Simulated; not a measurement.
## Al_N (−2) in a 54-atom cell of AlN (F-43m)

One charge state (−2) of a antisite in AlN (F-43m), run in a cell of 54 host atoms with 1 N taken out and 1 Al put in.

Calculated with an electronic-structure code; plane-wave PAW DFT, r2SCAN; relaxation and single points of a defect supercell at fixed charge in a uniform background.

### 1. The starting structure

The cell holds 54 atoms: 28 Al and 26 N. Cell: a = 9.269 Å, b = 9.269 Å, c = 9.269 Å, α = 60.0°, β = 60.0°, γ = 60.0°. It derives from AlN (space group F-43m). Nearest the centre at fractional (0.417, 0.417, 0.417): Al28 at 0.00 Å, Al29 at 1.89 Å, Al45 at 1.89 Å, Al33 at 1.89 Å, Al27 at 1.89 Å, N30 at 3.09 Å, N24 at 3.09 Å, N12 at 3.09 Å. The cell carries charge −2.

Coordinates:

```xyz
54
Lattice="0.0000 6.5542 6.5542 6.5542 0.0000 6.5542 6.5542 6.5542 0.0000" Properties=species:S:1:pos:R:3 pbc="T T T"
Al    0.0000    0.0000    0.0000
N     1.0924    1.0924    1.0924
Al    2.1847    2.1847    0.0000
N     3.2771    3.2771    1.0924
Al    4.3695    4.3695    0.0000
N     5.4618    5.4618    1.0924
Al    2.1847    0.0000    2.1847
N     3.2771    1.0924    3.2771
Al    4.3695    2.1847    2.1847
N     5.4618    3.2771    3.2771
Al    6.5542    4.3695    2.1847
N     7.6466    5.4618    3.2771
Al    4.3695    0.0000    4.3695
N     5.4618    1.0924    5.4618
Al    6.5542    2.1847    4.3695
N     7.6466    3.2771    5.4618
Al    8.7389    4.3695    4.3695
N     9.8313    5.4618    5.4618
Al    0.0000    2.1847    2.1847
N     1.0924    3.2771    3.2771
Al    2.1847    4.3695    2.1847
N     3.2771    5.4618    3.2771
Al    4.3695    6.5542    2.1847
N     5.4618    7.6466    3.2771
Al    2.1847    2.1847    4.3695
N     3.2771    3.2771    5.4618
Al    4.3695    4.3695    4.3695
Al    5.4618    5.4618    5.4618
Al    6.5542    6.5542    4.3695
N     7.6466    7.6466    5.4618
Al    4.3695    2.1847    6.5542
N     5.4618    3.2771    7.6466
Al    6.5542    4.3695    6.5542
N     7.6466    5.4618    7.6466
Al    8.7389    6.5542    6.5542
N     9.8313    7.6466    7.6466
Al    0.0000    4.3695    4.3695
N     1.0924    5.4618    5.4618
Al    2.1847    6.5542    4.3695
N     3.2771    7.6466    5.4618
Al    4.3695    8.7389    4.3695
N     5.4618    9.8313    5.4618
Al    2.1847    4.3695    6.5542
N     3.2771    5.4618    7.6466
Al    4.3695    6.5542    6.5542
N     5.4618    7.6466    7.6466
Al    6.5542    8.7389    6.5542
N     7.6466    9.8313    7.6466
Al    4.3695    4.3695    8.7389
N     5.4618    5.4618    9.8313
Al    6.5542    6.5542    8.7389
N     7.6466    7.6466    9.8313
Al    8.7389    8.7389    8.7389
N     9.8313    9.8313    9.8313
```

The host's dielectric constants go in as inputs: 4.64 for the electrons alone, 8.51 with the ions, computed on the host (DFPT, PBEsol, on the r2SCAN cell), and a cell off the functional's own equilibrium shifts the ionic part.

The cell's shortest repeat is 9.3 Å.

### 2. Geometry, r2SCAN

Each atom starts 0.05 Å or so off its site in a random direction: a symmetric start keeps its symmetry, and would miss off-centre moves and Jahn–Teller distortions. Forces are taken at one point at (¼, ¼, ¼). The cell holds 2 electrons more than the neutral one, with a uniform background that keeps it neutral on the whole.

The input, qm2.relax/input.yaml:

```yaml
crystal:
  lattice:
    - [0.0, 2.18472995, 2.18472995]
    - [2.18472995, 0.0, 2.18472995]
    - [2.18472995, 2.18472995, 0.0]
  atoms:
    - { symbol: Al, position: [0.0, 0.0, 0.0] }
    - { symbol: "N", position: [0.25, 0.25, 0.25] }
  supercell: [3, 3, 3]
  defects: [{ substitution: { at: 27, symbol: Al } }]
total_charge: -2
basis:
  ecutwfc: 500
  xc_grid: 2
hamiltonian:
  xc: r2scan
  pseudopotentials: { kind: paw, paw: { folder: soft_1 } }
kpoints:
  mp_grid: { grid: [1, 1, 1], shift: [0.25, 0.25, 0.25] }
scf:
  occupations: { method: fixed }
  max_iter: 80
output:
  forces: true
  charged_corrections: { epsilon: 4.64, static_epsilon: 8.51 }
relax:
  f_tol: 0.02
  max_steps: 80
  random_displacement: { amplitude: 0.05, seed: 9921 }
checkpoint:
  write: "../qm2.relax.run"
  compress: false
  write_wavefunctions: true
  write_every: 100000
```

On the command line:

```sh
> dft run input.yaml --threads 4 --pin off --max-ram 7536MiB --backend cpu --events-out ev --progress --plain --runs-dir out
```

Numbers of over 12 decimals in the logs are rounded to 6 here.

Log:

```text
[... repeated set-up lines and file paths are left out, and long positions are rounded to six places ...]
Engine: dft, x86_64-unknown-linux-gnu
Pseudopotentials: kind: paw
Pseudopotential: Al, paw, valence charge 3, recommended cutoff 500 eV (meta_gga), soft_1/Al.paw
Pseudopotential: N, paw, valence charge 5, recommended cutoff 500 eV (meta_gga), soft_1/N.paw
Functional definition: r2SCAN
  parameter k0 = 0.174
  parameter k1 = 0.065
  parameter a1 = 4.9479
  exchange = r2scan_x(k0 = k0, k1 = k1, a1 = a1)
  correlation = r2scan_c
Crystal: 54 atoms, lattice volume = 563.102 Å³
Basis set: ecut = 500 eV, 14331 PW (Γ), exchange–correlation on 144×144×144 points (8 copies of the dense FFT grid, shifted against one another)
Bands: 162, of which v1, the nominal top of the filled ones, is band 108 counted from 1 (107 counted from 0)
Symmetry: 1 space group operations
k-points: 1
Non-local potential: Al, projectors of the file, l = 0: 2, l = 1: 2, l = 2: 1
Non-local potential: N, projectors of the file, l = 0: 2, l = 1: 2, l = 2: 1
PAW form: soft (Blöchl's): semilocal exchange-correlation on the pseudo side does not see the compensation charge
PAW frozen core: Al, regenerated for the run's functional (the file was generated under x = pbe(κ = 0.804, μ = 0.219515), c = pbe(β = 0.066725))
PAW frozen core: N, regenerated for the run's functional (the file was generated under x = pbe(κ = 0.804, μ = 0.219515), c = pbe(β = 0.066725))
PAW one-centre angular grid: Al, 302 points (default); XC on 160 Gauss nodes
PAW one-centre angular grid: N, 302 points (default); XC on 160 Gauss nodes
Initial density: superposition of atomic densities (chi_scale 0.1, normalization cell, long waves kept (reshape's long-wave potential 0.30 eV rms))
Initial wavefunctions: pseudopotential atomic-orbital guess
Functional: x = r2scan, c = r2scan; τ floored in thin density (d = 2e-4 eV/Å³)
SCF iter   1: F=—  HF=-25206.132085 eV  |F-HF|=—  |Δ(HF+E_count)|=         —  Δρ=1.23e-1  dr2=1.20e2  dr2_τ=1.30e1  ethr=3.10e-3  ⟨swp⟩=5.0  Hψ=539  notcnv=0  defer=51
preconditioner: auto → Resta (q_TF=auto, 2.326 Å⁻¹)  ε∞=3.4  [insulator: Δε(μ)=3.755 eV  Ē_g=14.856 eV  n_scr=112 (ndim 8)  ℏωp=23.0 eV  f_vac=0.000  ε∞_Penn≈3.4]
SCF iter   2: F=—  HF=-25178.309543 eV  |F-HF|=—  |Δ(HF+E_count)|=    2.78e1  Δρ=4.74e-2  dr2=1.37e1  dr2_τ=2.06e0  ethr=3.10e-3  ⟨swp⟩=4.0  Hψ=353  notcnv=0  defer=52
SCF iter   3: F=—  HF=-25179.171341 eV  |F-HF|=—  |Δ(HF+E_count)|=   8.62e-1  Δρ=2.09e-2  dr2=1.98e0  dr2_τ=1.35e-1  ethr=3.10e-3  ⟨swp⟩=3.0  Hψ=218  notcnv=0  defer=51
SCF iter   4: F=—  HF=-25179.318807 eV  |F-HF|=—  |Δ(HF+E_count)|=   1.47e-1  Δρ=3.97e-3  dr2=5.70e-2  dr2_τ=5.30e-3  ethr=9.17e-4  ⟨swp⟩=3.0  Hψ=268  notcnv=0  defer=51
SCF iter   5: F=—  HF=-25179.336022 eV  |F-HF|=—  |Δ(HF+E_count)|=   1.72e-2  Δρ=7.54e-4  dr2=3.28e-3  dr2_τ=3.94e-4  ethr=2.64e-5  ⟨swp⟩=3.0  Hψ=224  notcnv=0  defer=52
SCF iter   6: F=—  HF=-25179.335969 eV  |F-HF|=—  |Δ(HF+E_count)|=   5.24e-5  Δρ=3.81e-4  dr2=7.78e-4  dr2_τ=1.14e-4  ethr=1.52e-6  ⟨swp⟩=2.0  Hψ=271  notcnv=0  defer=52
SCF iter   7: F=—  HF=-25179.335914 eV  |F-HF|=—  |Δ(HF+E_count)|=   5.53e-5  Δρ=9.56e-5  dr2=5.47e-5  dr2_τ=2.32e-6  ethr=3.60e-7  ⟨swp⟩=2.0  Hψ=197  notcnv=0  defer=52
SCF iter   8: F=-25179.335918 eV  HF=-25179.335920 eV  |F-HF|=2.15e-6  |Δ(HF+E_count)|=   6.28e-6  Δρ=2.88e-5  dr2=4.93e-6  dr2_τ=3.89e-7  ethr=4.63e-9  ⟨swp⟩=4.0  Hψ=464  notcnv=0
SCF 1 converged in 8 iterations: F = -25179.335918 eV  dr2 = 4.93e-6
  greatest PAW one-centre occupation: 0.804 electrons in one spin orbital (limit 2), on the N atom at site 9 (counted from 0), in its partial waves of l = 0
relax step   1: F+E_penalty+E_count = -25179.33591801 eV  Δ(F+E_penalty+E_count) = +0.000e0 eV  max|allowed force component| = 7.051e0 eV/Å  Δτ_max = 0.0000 Å  (8 SCF iters, dr2 threshold 1.00e-5 eV, accepted)
[... the SCF cycles and remarks between the steps are left out from here to the last step ...]
relax step   2: F+E_penalty+E_count = -25185.53448933 eV  Δ(F+E_penalty+E_count) = -6.199e0 eV  max|allowed force component| = 2.180e0 eV/Å  Δτ_max = 0.1967 Å  (6 SCF iters, dr2 threshold 1.00e-4 eV, accepted)
relax step   3: F+E_penalty+E_count = -25186.69327077 eV  Δ(F+E_penalty+E_count) = -1.159e0 eV  max|allowed force component| = 4.532e-1 eV/Å  Δτ_max = 0.1321 Å  (6 SCF iters, dr2 threshold 1.00e-4 eV, accepted)
relax step   4: F+E_penalty+E_count = -25186.73031868 eV  Δ(F+E_penalty+E_count) = -3.705e-2 eV  max|allowed force component| = 1.309e-1 eV/Å  Δτ_max = 0.0414 Å  (5 SCF iters, dr2 threshold 1.28e-5 eV, accepted)
relax step   5: F+E_penalty+E_count = -25186.73560503 eV  Δ(F+E_penalty+E_count) = -5.286e-3 eV  max|allowed force component| = 3.802e-2 eV/Å  Δτ_max = 0.0136 Å  (5 SCF iters, dr2 threshold 1.07e-6 eV, accepted)
SCF iter   1: F=—  HF=-25186.736195 eV  |F-HF|=—  |Δ(HF+E_count)|=         —  Δρ=1.58e-4  dr2=1.41e-4  dr2_τ=3.47e-4  ethr=5.84e-7  ⟨swp⟩=4.0  Hψ=323  notcnv=0  defer=51
SCF iter   2: F=—  HF=-25186.736178 eV  |F-HF|=—  |Δ(HF+E_count)|=   1.75e-5  Δρ=9.00e-5  dr2=3.98e-5  dr2_τ=8.52e-7  ethr=6.54e-8  ⟨swp⟩=2.0  Hψ=171  notcnv=0  defer=47
SCF iter   3: F=—  HF=-25186.735947 eV  |F-HF|=—  |Δ(HF+E_count)|=   2.30e-4  Δρ=2.25e-5  dr2=2.49e-6  dr2_τ=4.54e-7  ethr=1.84e-8  ⟨swp⟩=2.0  Hψ=196  notcnv=0  defer=47
SCF iter   4: F=—  HF=-25186.735948 eV  |F-HF|=—  |Δ(HF+E_count)|=   5.37e-8  Δρ=6.82e-6  dr2=2.02e-7  dr2_τ=2.22e-8  ethr=1.15e-9  ⟨swp⟩=2.0  Hψ=222  notcnv=0  defer=47
SCF iter   5: F=-25186.735948 eV  HF=-25186.735948 eV  |F-HF|=1.24e-9  |Δ(HF+E_count)|=   7.66e-8  Δρ=2.06e-6  dr2=2.25e-8  dr2_τ=2.94e-9  ethr=4.63e-11  ⟨swp⟩=4.0  Hψ=385  notcnv=0
SCF 6 converged in 5 iterations: F = -25186.735948 eV  dr2 = 2.25e-8
relax step   6: F+E_penalty+E_count = -25186.73594760 eV  Δ(F+E_penalty+E_count) = -3.426e-4 eV  max|allowed force component| = 1.275e-2 eV/Å  Δτ_max = 0.0029 Å  (5 SCF iters, accepted)
NSCF: frozen V_eff on 1 k-points
the band table was solved once a step of the walk had ended and its energy, with any forces and stress, was formed, with the checks that follow a solve (947 applications of the Hamiltonian). They found nothing against the state; [...]
iter 1 solved again at ethr=1.04e-11 eV; its pass at ethr=3.10e-3 eV (dr2=2.25e-8 eV) is discarded
SCF iter   1: F=—  HF=-25186.735948 eV  |F-HF|=—  |Δ(HF+E_count)|=         —  Δρ=2.05e-6  dr2=2.25e-8  dr2_τ=2.93e-9  ethr=1.04e-11  ⟨swp⟩=1.0  Hψ=453  notcnv=0
SCF iter   2: F=-25186.735948 eV  HF=-25186.735948 eV  |F-HF|=3.66e-9  |Δ(HF+E_count)|=   3.16e-9  Δρ=9.83e-7  dr2=4.56e-9  dr2_τ=3.98e-10  ethr=1.04e-11  ⟨swp⟩=3.0  Hψ=360  notcnv=0
SCF 7 converged in 2 iterations: F = -25186.735948 eV  dr2 = 4.56e-9
NSCF: frozen V_eff on 1 k-points
the band table was solved once a step of the walk had ended and its energy, with any forces and stress, was formed, with the checks that follow a solve (624 applications of the Hamiltonian). They found nothing against the state; [...]
SCF converged after 2 iterations
Free energy (F): -25186.735948 eV
Harris-Foulkes:  -25186.735948 eV  (|F-HF|=3.66e-9)
Internal energy: -25186.735948 eV  (E = F + TS)
E sigma→0 (E₀):  -25186.735948 eV
Fermi energy:    10.508612 eV
--- Per-component energies (eV) ---
  E_band       = 364.498569
  E_kinetic    = 4219.862176
  E_local      = -5623.253961  (includes V_loc(G=0)·N_el)
  E_nonlocal   = 1168.641202
  E_hartree    = 2127.336373
  E_xc         = -2602.341585
  E_vxc        = -3166.445779  (∫ρ·V_xc dr)
  E_paw        = -16689.085529  (= ΣΔE_a)
  E_vpaw       = -656.456824  (= ΣTr[D̂ρ^β])
  E_aug_tail   = -0.000022  (compensation charges beyond the density's cutoff)
  E_vtau       = 167.479022  (kinetic-family band-sum trace: ∫τ·v_τ [+ j·A + Jᵃ·Aᵃ] dr)
  E_ewald      = -7785.442890
  E_core_change = -2.451712  (= ΣΔE_core)
  E_smearing   = -0.000000  (= −TS)
  E_closure    = 0.000000  (closes the sum)
  E_deformation_potential = -34.891269  (in the stress; not in F)
  Σ components = -25186.735948   (vs F -25186.735948, Δ=0.00e0)
--- Forces (eV/Å), atoms counted from 1 ---
  atom   1  Al    -0.00105509    -0.00211541    -0.00161494
  atom   2  N     -0.00249552     0.00487777    -0.00198553
  [... 9 atoms left out ...]
  atom  12  N      0.00023812    -0.00112505     0.00342141
  [... 3 atoms left out ...]
  atom  16  N     -0.00068990    -0.00049595     0.00092479
  [... 10 atoms left out ...]
  atom  27  Al     0.00637315     0.00574991     0.00117437
  atom  28  Al     0.01053778     0.00028617     0.00389347
  atom  29  Al    -0.00859838    -0.01288149     0.00020889
  atom  30  N      0.00161235     0.00495977     0.00218269
  [... 2 atoms left out ...]
  atom  33  Al     0.00052384     0.00057026    -0.00871138
  atom  34  N      0.00344395     0.00368535     0.00864484
  [... 10 atoms left out ...]
  atom  45  Al     0.00254302    -0.00301272    -0.00807314
  atom  46  N      0.00239778     0.00094049    -0.00006649
  [... 8 atoms left out ...]
  max |Σ_I F_I| component: 7.71e-3 eV/Å
--- Charged-cell corrections in eV (Makov–Payne, q = -2.000 e, ε = 8.510) ---
  F (periodic)     = -25186.735948  (uncorrected; the corrections below are reported, never added to it)
  E_corr1          = +1.183667  (monopole, q²α_M/2εL)
  F Makov-Payne    = -25185.552281  (F + E_corr1; no measured alignment; for a localised charge, not one spread in a band: unchecked)
  no potential alignment in this run, which stands beside a crystal: run the host's input off dft write-host-input, and read the two finished runs by dft place-levels (neither reads a slab, a wire or a sheet, whose cell leaves a vacuum)
--- Band table (eV) ---
  k-point 0: bands = ["-8.9886", "-8.2487", "-7.8676", "-7.8672", [... 154 left out ...] "18.4041", "18.4862", "18.6274", "18.6295"]
--- Relaxed structure (6 steps of the walk, 6 accepted, 0 SCFs on fresh bases) ---
  F+E_penalty+E_count = -25186.73594760 eV   max|allowed force component| = 1.275e-2 eV/Å
  atoms:
    - { symbol: Al, position: [7.825610127848605e-5, -2.4485316544518337e-5, -3.2600949927637194e-5] }
    - { symbol: N, position: [0.083995, 0.083682, 0.083804] }
    [... 9 atoms left out ...]
    - { symbol: N, position: [0.071886, 0.416695, 0.762110] }
    [... 3 atoms left out ...]
    - { symbol: N, position: [0.072179, 0.761676, 0.416736] }
    [... 10 atoms left out ...]
    - { symbol: Al, position: [0.322278, 0.321937, 0.322069] }
    - { symbol: Al, position: [0.418552, 0.416412, 0.417922] }
    - { symbol: Al, position: [0.320627, 0.320137, 0.703479] }
    - { symbol: N, position: [0.416421, 0.416459, 0.761787] }
    [... 2 atoms left out ...]
    - { symbol: Al, position: [0.320989, 0.702195, 0.320651] }
    - { symbol: N, position: [0.416522, 0.761345, 0.416489] }
    [... 10 atoms left out ...]
    - { symbol: Al, position: [0.703998, 0.320049, 0.320210] }
    - { symbol: N, position: [0.762048, 0.416390, 0.416271] }
    [... 8 atoms left out ...]
```

It took 3.3 min on 4 threads of AMD EPYC 7571, shared host; peak memory 1.2 GiB; 10 min of CPU time.

Relaxation path:

```
step  energy less that of the first step (eV)  largest force component (eV/Å)
   1                                   0.0000                          7.0514
   2                                  -6.1986                          2.1798
   3                                  -7.3574                          0.4532
   4                                  -7.3944                          0.1309
   5                                  -7.3997                          0.0380
   6                                  -7.4000                          0.0127
```

The atoms that moved most (Å, from the sites as typed, ahead of the random displacement):

```
atom      dx      dy      dz  length
Al45  -0.173   0.157   0.157   0.281
Al29   0.155   0.156  -0.171   0.279
Al33   0.150  -0.166   0.151   0.270
Al27  -0.148  -0.148  -0.148   0.256
 N40  -0.079   0.082   0.003   0.114
 N24   0.003   0.081  -0.079   0.113
 N44  -0.077   0.003   0.082   0.112
 N12   0.080   0.003  -0.076   0.110
```

The largest force component ends at 0.0127 eV/Å, within the tolerance of 0.02 eV/Å. The energy fell by 7.40 eV, counted from the randomly displaced start.

Neighbours of Al28 at the end:

```
atom  distance (Å)
Al45         2.161
Al29         2.161
Al33         2.163
Al27         2.169
 N46         3.176
 N30         3.178
 N34         3.181
 N40         3.195
 N24         3.196
 N44         3.199
 N22         3.201
 N12         3.202
 N32         3.204
 N26         3.205
 N16         3.205
 N10         3.207
```

(Part 1 of 2 ends here.)

[Logs are printed without paths, hosts, clocks, repeated set-up lines and the standing remarks that a program may print on its own settings, such as how far it seeks lower states.]

[Hosts, paths, dates, database ids (printed as entryN), source tags and the programs' standing remarks are cut or masked in the printed files.]

[A defect's name tells the site on which it was built; relaxed atoms can leave that site.]

[For some hosts the program warned that the k-mesh of the response run may be too coarse for force constants and the static dielectric constant; such warnings are not shown here.]
